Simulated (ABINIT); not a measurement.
## HgS (Cinnabar): changed settings of a GW run in ABINIT

What do changed inputs do to GW on HgS (Cinnabar)?

Calculated with ABINIT 10.8.3; PBE and many-body steps on it, plane waves.

### 1. The starting structure

The structure is trigonal, space group P3_221 (No. 154). Conventional cell: a = 4.145 Å, b = 4.145 Å, c = 9.496 Å, α = 90.00°, β = 90.00°, γ = 120.00°. Nearest to Hg lie 2 S at 2.37 Å. Nearest to S lie 2 Hg at 2.37 Å. Farther neighbours and most contacts between anions are not listed.

The cell and positions come from the Crystallography Open Database and are kept as given unless a step says otherwise. Spin-orbit coupling is left out unless a step names it.

### 2. Screening, 3×3×2 mesh, 340 bands, screening to 152.4 eV

This step: ABINIT 10.8.3; RPA screening on PBE, plane waves, norm-conserving pseudopotentials.

The RPA dielectric matrix is built and inverted for each q.

Input file run.abi:

```
acell 3*1.0 Angstrom
rprim 
  4.145000000008 -0.000000000002 0.000000000000
  -2.072500000002 3.589675298694 0.000000000000
  0.000000000000 0.000000000000 9.496000000000
ntypat 2
znucl 80 16
natom 6
typat 1 1 1 2 2 2
xred 
  0.719800000000 0.000000000000 0.666666666667
  0.000000000000 0.719800000000 0.333333333333
  0.280200000000 0.280200000000 0.000000000000
  0.488900000000 0.000000000000 0.166666666667
  0.000000000000 0.488900000000 0.833333333333
  0.511100000000 0.511100000000 0.500000000000
pp_dirpath "pseudos"
pseudos "Hg.upf, S.upf"
ecut 29
ngkpt 3 3 2
nshiftk 1
shiftk 0 0 0
kptopt 1
chksymbreak 0
istwfk *1
occopt 1
irdwfk 1
optdriver 3
nband 340
ecuteps 5.6
inclvkb 2
awtr 1
symchi 1
indata_prefix "in"
outdata_prefix "out"
tmpdata_prefix "tmp"
```

Command:

```
$ OMP_NUM_THREADS=1 mpirun -n 16 abinit run.abi > log
```

What it wrote:

```text
.Version 10.8.3 of ABINIT. v10.8.2 released Aug 2026.

 Symmetries : space group P3_2 2 1 (#154); Bravais hP (primitive hexag.)
[... echo of the input left out ...]
== DATASET  1 ==================================================================
-   mpi_nproc: 16, omp_nthreads: 1 (-1 if OMP is not activated)

--- !DatasetInfo
iteration_state: {dtset: 1, }
dimensions: {natom: 6, nkpt: 6, mband: 340, nsppol: 1, nspinor: 1, nspden: 1, mpw: 7195, }
cutoff_energies: {ecut:  29.0, pawecutdg:  -1.0, }
electrons: {nelect:   7.80000000E+01, charge:   0.00000000E+00, occopt:   1.00000000E+00, tsmear:   1.00000000E-02, }

 SCREENING: Calculation of the susceptibility and dielectric matrices

 Based on a program developped by R.W. Godby, V. Olevano, G. Onida, and L. Reining.
 Incorporated in ABINIT by V. Olevano, G.-M. Rignanese, and M. Torrent.
.Using double precision arithmetic ; gwpc =  8

[... cell and pseudopotentials left out ...]
--------------------------------------------------------------------------------

 ==== K-mesh for the wavefunctions ====
 Number of points in the irreducible wedge :     6
[... list of points left out ...]
 Together with  6 symmetry operations and time-reversal symmetry
 yields    18 points in the full Brillouin Zone.

 ==== Q-mesh for the screening function ====
 Number of points in the irreducible wedge :     6
[... list of points left out ...]
 Together with  6 symmetry operations and time-reversal symmetry
 yields    18 points in the full Brillouin Zone.

 setmesh: FFT mesh size selected  =    25x   25x   72
          total number of points  =        45000

 vcoul_init : cutoff-mode = AUXILIARY_FUNCTION
 q-points for optical limit:   1
     1)      0.000010    0.000020    0.000030

- screening: taking advantage of time-reversal symmetry
- Maximum band index for partially occupied states nbvw = 39
- Remaining bands to be divided among processors   nbcw = 301
- Number of bands treated by each node ~18

 Number of electrons calculated from density =   78.0000; Expected =   78.0000
 average of density, n =  0.081805
 r_s =    1.4290
 omega_plasma =   27.5895 [eV]

 calculating chi0 at frequencies [eV] :
  1    0.000000E+00    0.000000E+00
  2    0.000000E+00    2.758954E+01

--------------------------------------------------------------------------------
  q-point number  1        q = ( 0.000000, 0.000000, 0.000000) [r.l.u.]
--------------------------------------------------------------------------------
[... chi0 elements left out ...]
 For q-point:  0.000010 0.000020 0.000030
  dielectric constant =   8.5232
  dielectric constant without local fields =   9.9100

  Average fulfillment of the sum rule on Im[epsilon] for q-point    1 :     82.84  [%]
[... wings left out ...]
  q-point number  2        q = ( 0.333333, 0.000000, 0.000000) [r.l.u.]
--------------------------------------------------------------------------------
[... chi0 elements left out ...]
  Average fulfillment of the sum rule on Im[epsilon] for q-point    2 :     83.88  [%]

 [... 4 further q-points ...]
```

Run time: 2.8 min. Hardware: 16 MPI ranks of Arm Neoverse V1, shared host; peak memory 6.9 GiB.

Numbers from this step:

| Property | Result |
| --- | --- |
| ε∞ with local fields, on this mesh, along the program's q direction | 8.523 |
| the same without local fields | 9.91 |
| plasma frequency | 27.59 eV |
| plane waves in the screening matrix | 589 |

Local fields lower ε∞ by 14 %. On a Γ-centred mesh this coarse the value itself is usually too large, while a short band sum pulls it down.

### 3. Base

The self-energy is evaluated for the states that the input lists, and the levels follow from it, in one-shot runs by the linearised quasiparticle equation.

This step: G0W0 on PBE, plane waves, norm-conserving pseudopotentials.

run.abi, as its differences from that of step 2:

```diff
@@ -27,8 +27,15 @@
 irdwfk 1
-optdriver 3
+optdriver 4
 nband 340
+gwcalctyp 0
+ecutsigx 29
+symsigma 1
+nkptgw 1
+kptgw 
+  0.0000000000 0.0000000000 0.0000000000
+bdgw 
+  38 42
 ecuteps 5.6
-inclvkb 2
-awtr 1
-symchi 1
+irdscr 1
+ppmodel 1
 indata_prefix "in"
```

What it wrote:

```text
.Version 10.8.3 of ABINIT. v10.8.2 released Aug 2026.

 Symmetries : space group P3_2 2 1 (#154); Bravais hP (primitive hexag.)
[... echo of the input left out ...]
== DATASET  1 ==================================================================
-   mpi_nproc: 16, omp_nthreads: 1 (-1 if OMP is not activated)

--- !DatasetInfo
iteration_state: {dtset: 1, }
dimensions: {natom: 6, nkpt: 6, mband: 340, nsppol: 1, nspinor: 1, nspden: 1, mpw: 7195, }
cutoff_energies: {ecut:  29.0, pawecutdg:  -1.0, }
electrons: {nelect:   7.80000000E+01, charge:   0.00000000E+00, occopt:   1.00000000E+00, tsmear:   1.00000000E-02, }

 SIGMA: Calculation of the GW corrections

 Based on a program developped by R.W. Godby, V. Olevano, G. Onida, and L. Reining.
 Incorporated in ABINIT by V. Olevano, G.-M. Rignanese, and M. Torrent.
.Using double precision arithmetic ; gwpc =  8

[... cell and pseudopotentials left out ...]
--------------------------------------------------------------------------------

 ==== K-mesh for the wavefunctions ====
 Number of points in the irreducible wedge :     6
[... list of points left out ...]
 Together with  6 symmetry operations and time-reversal symmetry
 yields    18 points in the full Brillouin Zone.

 ==== Q-mesh for screening function ====
 Number of points in the irreducible wedge :     6
[... list of points left out ...]
 Together with  6 symmetry operations and time-reversal symmetry
 yields    18 points in the full Brillouin Zone.

 vcoul_init : cutoff-mode = AUXILIARY_FUNCTION
 q-points for optical limit:   1
     1)      0.000010    0.000020    0.000030
 setmesh: FFT mesh size selected  =    36x   36x   90
          total number of points  =       116640

 Number of electrons calculated from density =   78.0000; Expected =   78.0000
 average of density, n =  0.081805
 r_s =    1.4290
 omega_plasma =   27.5895 [eV]

 === KS Band Gaps ===
  >>>> For spin  1
   Minimum direct gap =   1.4408 [eV], located at k-point      :   0.0000  0.0000  0.0000
   Fundamental gap    =   1.4408 [eV], Top of valence bands at :   0.0000  0.0000  0.0000
                                       Bottom of conduction at :   0.0000  0.0000  0.0000
 SIGMA fundamental parameters:
 PLASMON POLE MODEL  1
 number of plane-waves for SigmaX                 7195
 number of plane-waves for SigmaC and W            589
 number of plane-waves for wavefunctions          7195
 number of bands                                   340
 number of independent spin polarizations            1
 number of spinorial components                      1
 number of k-points in IBZ                           6
 number of q-points in IBZ                           6
 number of symmetry operations                       6
 number of k-points in BZ                           18
 number of q-points in BZ                           18
 number of frequencies for dSigma/dE                 9
 frequency step for dSigma/dE [eV]                0.25
 number of omega for Sigma on real axis              0
 max omega for Sigma on real axis  [eV]           0.00
 zcut for avoiding poles [eV]                     0.10

 EPSILON^-1 parameters (SCR file):
 dimension of the eps^-1 matrix on file            589
 dimension of the eps^-1 matrix used               589
 number of plane-waves for wavefunctions          7195
 number of bands                                   340
 number of q-points in IBZ                           6
 number of frequencies                               2
 number of real frequencies                          1
 number of imag frequencies                          1

 matrix elements of self-energy operator (all in [eV])

 Perturbative Calculation

--- !SelfEnergy_ee
iteration_state: {dtset: 1, }
kpoint     : [   0.000,    0.000,    0.000, ]
spin       : 1
KS_gap     :    1.441
QP_gap     :    2.306
Delta_QP_KS:    0.866
data: !SigmaeeData |
     Band     E0 <VxcDFT>   SigX SigC(E0)      Z dSigC/dE  Sig(E)    E-E0       E
       38   5.528 -14.925 -17.528   2.029   0.788  -0.269 -15.377  -0.451   5.077
       39   5.528 -14.925 -17.528   2.029   0.788  -0.269 -15.377  -0.451   5.077
       40   6.969 -14.971 -11.802  -2.655   0.805  -0.243 -14.557   0.414   7.383
       41   8.914 -11.785  -7.668  -3.708   0.817  -0.223 -11.451   0.335   9.248
       42   8.914 -11.785  -7.668  -3.708   0.817  -0.223 -11.451   0.335   9.248

== END DATASET(S) ==============================================================
================================================================================

 -outvars: echo values of variables after computation  --------
           etotal      0.0000000000E+00
            nband         340
             nkpt           6
          spgroup         154
 [... the other variables as echoed above ...]

 Calculation completed.
```

It took 15 s on 16 MPI ranks; peak memory 5 GiB; 4.1 min of CPU time.

This step gave:

| Property | Result |
| --- | --- |
| G0W0 gap on the points computed | 2.306 eV |
| starting gap on the mesh | 1.441 eV |
| k of the valence top | 0, 0, 0 |
| k of the conduction bottom | 0, 0, 0 |
| Z at the valence top | 0.788 |
| Z at the conduction bottom | 0.805 |
| least direct G0W0 gap on the computed points | 2.306 eV |

The gap on the mesh goes from 1.44 eV to 2.31 eV, a correction of +0.87 eV.

### 4. Coulomb singularity

run.abi, as its differences from that of step 3:

```diff
@@ -40,2 +40,3 @@
 ppmodel 1
+gw_icutcoul 0
 indata_prefix "in"
```

What it wrote:

```text
.Version 10.8.3 of ABINIT. v10.8.2 released Aug 2026.

 Symmetries : space group P3_2 2 1 (#154); Bravais hP (primitive hexag.)
[... echo of the input left out ...]
== DATASET  1 ==================================================================
-   mpi_nproc: 16, omp_nthreads: 1 (-1 if OMP is not activated)

--- !DatasetInfo
iteration_state: {dtset: 1, }
dimensions: {natom: 6, nkpt: 6, mband: 340, nsppol: 1, nspinor: 1, nspden: 1, mpw: 7195, }
cutoff_energies: {ecut:  29.0, pawecutdg:  -1.0, }
electrons: {nelect:   7.80000000E+01, charge:   0.00000000E+00, occopt:   1.00000000E+00, tsmear:   1.00000000E-02, }

 SIGMA: Calculation of the GW corrections

 Based on a program developped by R.W. Godby, V. Olevano, G. Onida, and L. Reining.
 Incorporated in ABINIT by V. Olevano, G.-M. Rignanese, and M. Torrent.
.Using double precision arithmetic ; gwpc =  8

[... cell and pseudopotentials left out ...]
--------------------------------------------------------------------------------

 ==== K-mesh for the wavefunctions ====
 Number of points in the irreducible wedge :     6
[... list of points left out ...]
 Together with  6 symmetry operations and time-reversal symmetry
 yields    18 points in the full Brillouin Zone.

 ==== Q-mesh for screening function ====
 Number of points in the irreducible wedge :     6
[... list of points left out ...]
 Together with  6 symmetry operations and time-reversal symmetry
 yields    18 points in the full Brillouin Zone.

 === Spherical cutoff ===

  Cutoff radius .........    16.0017 [Bohr]
  Volume of the sphere ..   17162.85 [Bohr^3]
 q-points for optical limit:   1
     1)      0.000010    0.000020    0.000030
 setmesh: FFT mesh size selected  =    36x   36x   90
          total number of points  =       116640

[...]
number of q-points in IBZ                           6
 number of symmetry operations                       6
 number of k-points in BZ                           18
 number of q-points in BZ                           18
 number of frequencies for dSigma/dE                 9
 frequency step for dSigma/dE [eV]                0.25
 number of omega for Sigma on real axis              0
 max omega for Sigma on real axis  [eV]           0.00
 zcut for avoiding poles [eV]                     0.10

 EPSILON^-1 parameters (SCR file):
 dimension of the eps^-1 matrix on file            589
 dimension of the eps^-1 matrix used               589
 number of plane-waves for wavefunctions          7195
 number of bands                                   340
 number of q-points in IBZ                           6
 number of frequencies                               2
 number of real frequencies                          1
 number of imag frequencies                          1

 matrix elements of self-energy operator (all in [eV])

 Perturbative Calculation

--- !SelfEnergy_ee
iteration_state: {dtset: 1, }
kpoint     : [   0.000,    0.000,    0.000, ]
spin       : 1
KS_gap     :    1.441
QP_gap     :    2.302
Delta_QP_KS:    0.861
data: !SigmaeeData |
     Band     E0 <VxcDFT>   SigX SigC(E0)      Z dSigC/dE  Sig(E)    E-E0       E
       38   5.528 -14.925 -18.127   2.386   0.785  -0.274 -15.566  -0.641   4.887
       39   5.528 -14.925 -18.127   2.386   0.785  -0.274 -15.566  -0.641   4.887
       40   6.969 -14.971 -11.831  -2.866   0.801  -0.248 -14.751   0.220   7.189
       41   8.914 -11.785  -7.602  -4.059   0.810  -0.235 -11.685   0.100   9.014
       42   8.914 -11.785  -7.602  -4.059   0.810  -0.235 -11.685   0.100   9.014

== END DATASET(S) ==============================================================
================================================================================

 -outvars: echo values of variables after computation  --------
           etotal      0.0000000000E+00
            nband         340
             nkpt           6
          spgroup         154
 [... the other variables as echoed above ...]

 Calculation completed.
```

Run time: 15 s. Hardware: 16 MPI ranks; peak memory 4.7 GiB.

This step gave:

```
G0W0 gap on the points computed              : 2.302 eV
starting gap on the mesh                     : 1.441 eV
k of the valence top                         : 0, 0, 0
k of the conduction bottom                   : 0, 0, 0
Z at the valence top                         : 0.785
Z at the conduction bottom                   : 0.801
least direct G0W0 gap on the computed points : 2.302 eV
```

Against G0W0 in ABINIT (3×3×2 mesh, 340 bands, screening to 152.4 eV, Godby-Needs plasmon pole), the gap moves by −0.004 eV.

### 5. Side by side

Times are wall times on 16 MPI ranks of Arm Neoverse V1, shared host, good to a factor of about two. A run's time includes the screening step that it read.

```csv
run,mesh,bands,screening cutoff (eV),DFT gap (eV),gap on the mesh (eV),direct (eV),ε∞ used,time
base,3×3×2,340,152.4,1.441,2.306,2.306,8.52,3 min
Coulomb singularity,3×3×2,340,152.4,1.441,2.302,2.302,8.52,3 min
```

### 6. Outcome

| Property | Result |
| --- | --- |
| base | 2.306 eV |
| Coulomb singularity | 2.302 eV |
| known limits | not at the basis limit; no spin-orbit coupling; coarse k mesh |

In words: Coulomb singularity: −0.004 eV against base (keys changed: gw_icutcoul). Bands and cutoff are finite, so the gap is not at the basis limit. The miss can reach some tenths of an eV and take either sign; the mesh is an error of its own. In the G0W0 runs levels were corrected at 1 k point alone, so a gap called «on the mesh» is the least over those, and an edge elsewhere would be missed. The 3×3×2 mesh is coarse for this cell, which bears on the long-range parts of exchange and screening. The many-body steps are scalar-relativistic: spin-orbit coupling is not in them.

[Paths, hosts, dates, memory and timing lines, banners, echoed tables and standing remarks are left out of the program output.]

[Logs are printed without paths, hosts, clocks, repeated set-up lines and the standing remarks that a program may print on its own settings, such as how far it seeks lower states.]

[Runs of the session that timed out or met a known fault of the program may be left out.]

[Hosts, paths, dates, database ids (printed as entryN), source tags and the programs' standing remarks are cut or masked in the printed files.]

[G0W0 gaps are taken among the corrected bands and points alone; a level outside them can change the order at an edge.]

[Where the unnamed code stands beside ABINIT at settings called matched, ABINIT's density can come from a denser mesh and the files from another edition; pairs whose starting gaps differed by over 0.03 eV were left out, so agreement reads better than it is.]
